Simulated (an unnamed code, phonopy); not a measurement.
# Cu (Copper): energy less the reference against volume, fitted and tested on a withheld row

System: Cu (Copper), 1 Cu in the cell, space group Fm-3m. From the study “Cu (Copper, Fm-3m): phonons against volume”.

Method: DFT PBEsol, scalar-relativistic, plane waves, PAW (unnamed code). Settings shared by all rows: cutoff 420 eV.

The table, with one value held back:

```tsv
volume (Å³/atom)	energy less the reference (meV/atom)
10.977	5.72
11.146	1.40
11.316	0.00
11.486	1.27
11.656	?
11.882	13.40
```

Choose a law, fit it, and give the withheld energy less the reference (volume = 11.656 Å³/atom).

**Law.** Energy against volume follows the Birch–Murnaghan form, which is a polynomial in the Eulerian strain: second order (which fixes B′ at 4), a parabola in t = (V/11.486)^(−2/3) − 1. In symbols, E = c0 + c1 t + c2 t², with energy less the reference in meV/atom.

**Fit.** Least squares on 5 rows gives c0 = 1.2425, c1 = -253.764 and c2 = 13008.6.

```tsv
volume (Å³/atom)	t	computed	fit	computed − fit
10.977	0.030679	5.72	5.701	0.019
11.146	0.020234	1.40	1.434	-0.034
11.316	0.0099904	0.00	0.006	-0.006
11.486	0	1.27	1.242	0.028
11.882	-0.022344	13.40	13.407	-0.007
```

The slope vanishes at t = 0.009754, so the minimum lies at V = 11.486 × (1 + t)^(−3/2) = 11.32 Å³/atom. There B = V d²E/dV² = (4/9)(1 + t)² (d²E/dt²) / V = 167 GPa.

**Prediction.** At volume = 11.656 Å³/atom, t = -0.009747, so the law predicts 4.952 meV/atom. The computed value is 5.00 meV/atom, 0.048 above the prediction. The row lies between fitted rows, so this is an interpolation. The miss is 2.2 times the rms residual of the fit, 0.022.

Wall times in the study that this comes from, which may hold more runs than are used here (unnamed code, PBEsol, Cu, 1 atom, cutoff 420 eV), all on 8 threads of Arm Neoverse V1, shared host:

| run | k-mesh | q-mesh | runs | wall time |
| --- | --- | --- | --- | --- |
| SCF | 8×8×8 | – | 1 | 0.31 s |
| cell relaxation | 20×20×20 | – | 1 | 2.9 s |
| cell relaxation | 24×24×24 | – | 1 | 3 s |
| DFPT phonons | 24×24×24 | 6×6×6 | 6 | 8.4 to 9 min each |
| SCF | 24×24×24 | – | 5 | 0.78 to 0.9 s each |

[Logs are printed without paths, hosts, clocks, repeated set-up lines and the standing remarks that a program may print on its own settings, such as how far it seeks lower states.]

[Hosts, paths, dates, database ids (printed as entryN), source tags and the programs' standing remarks are cut or masked in the printed files.]

[A step with changed settings may run another functional than the one named; its input shows which.]
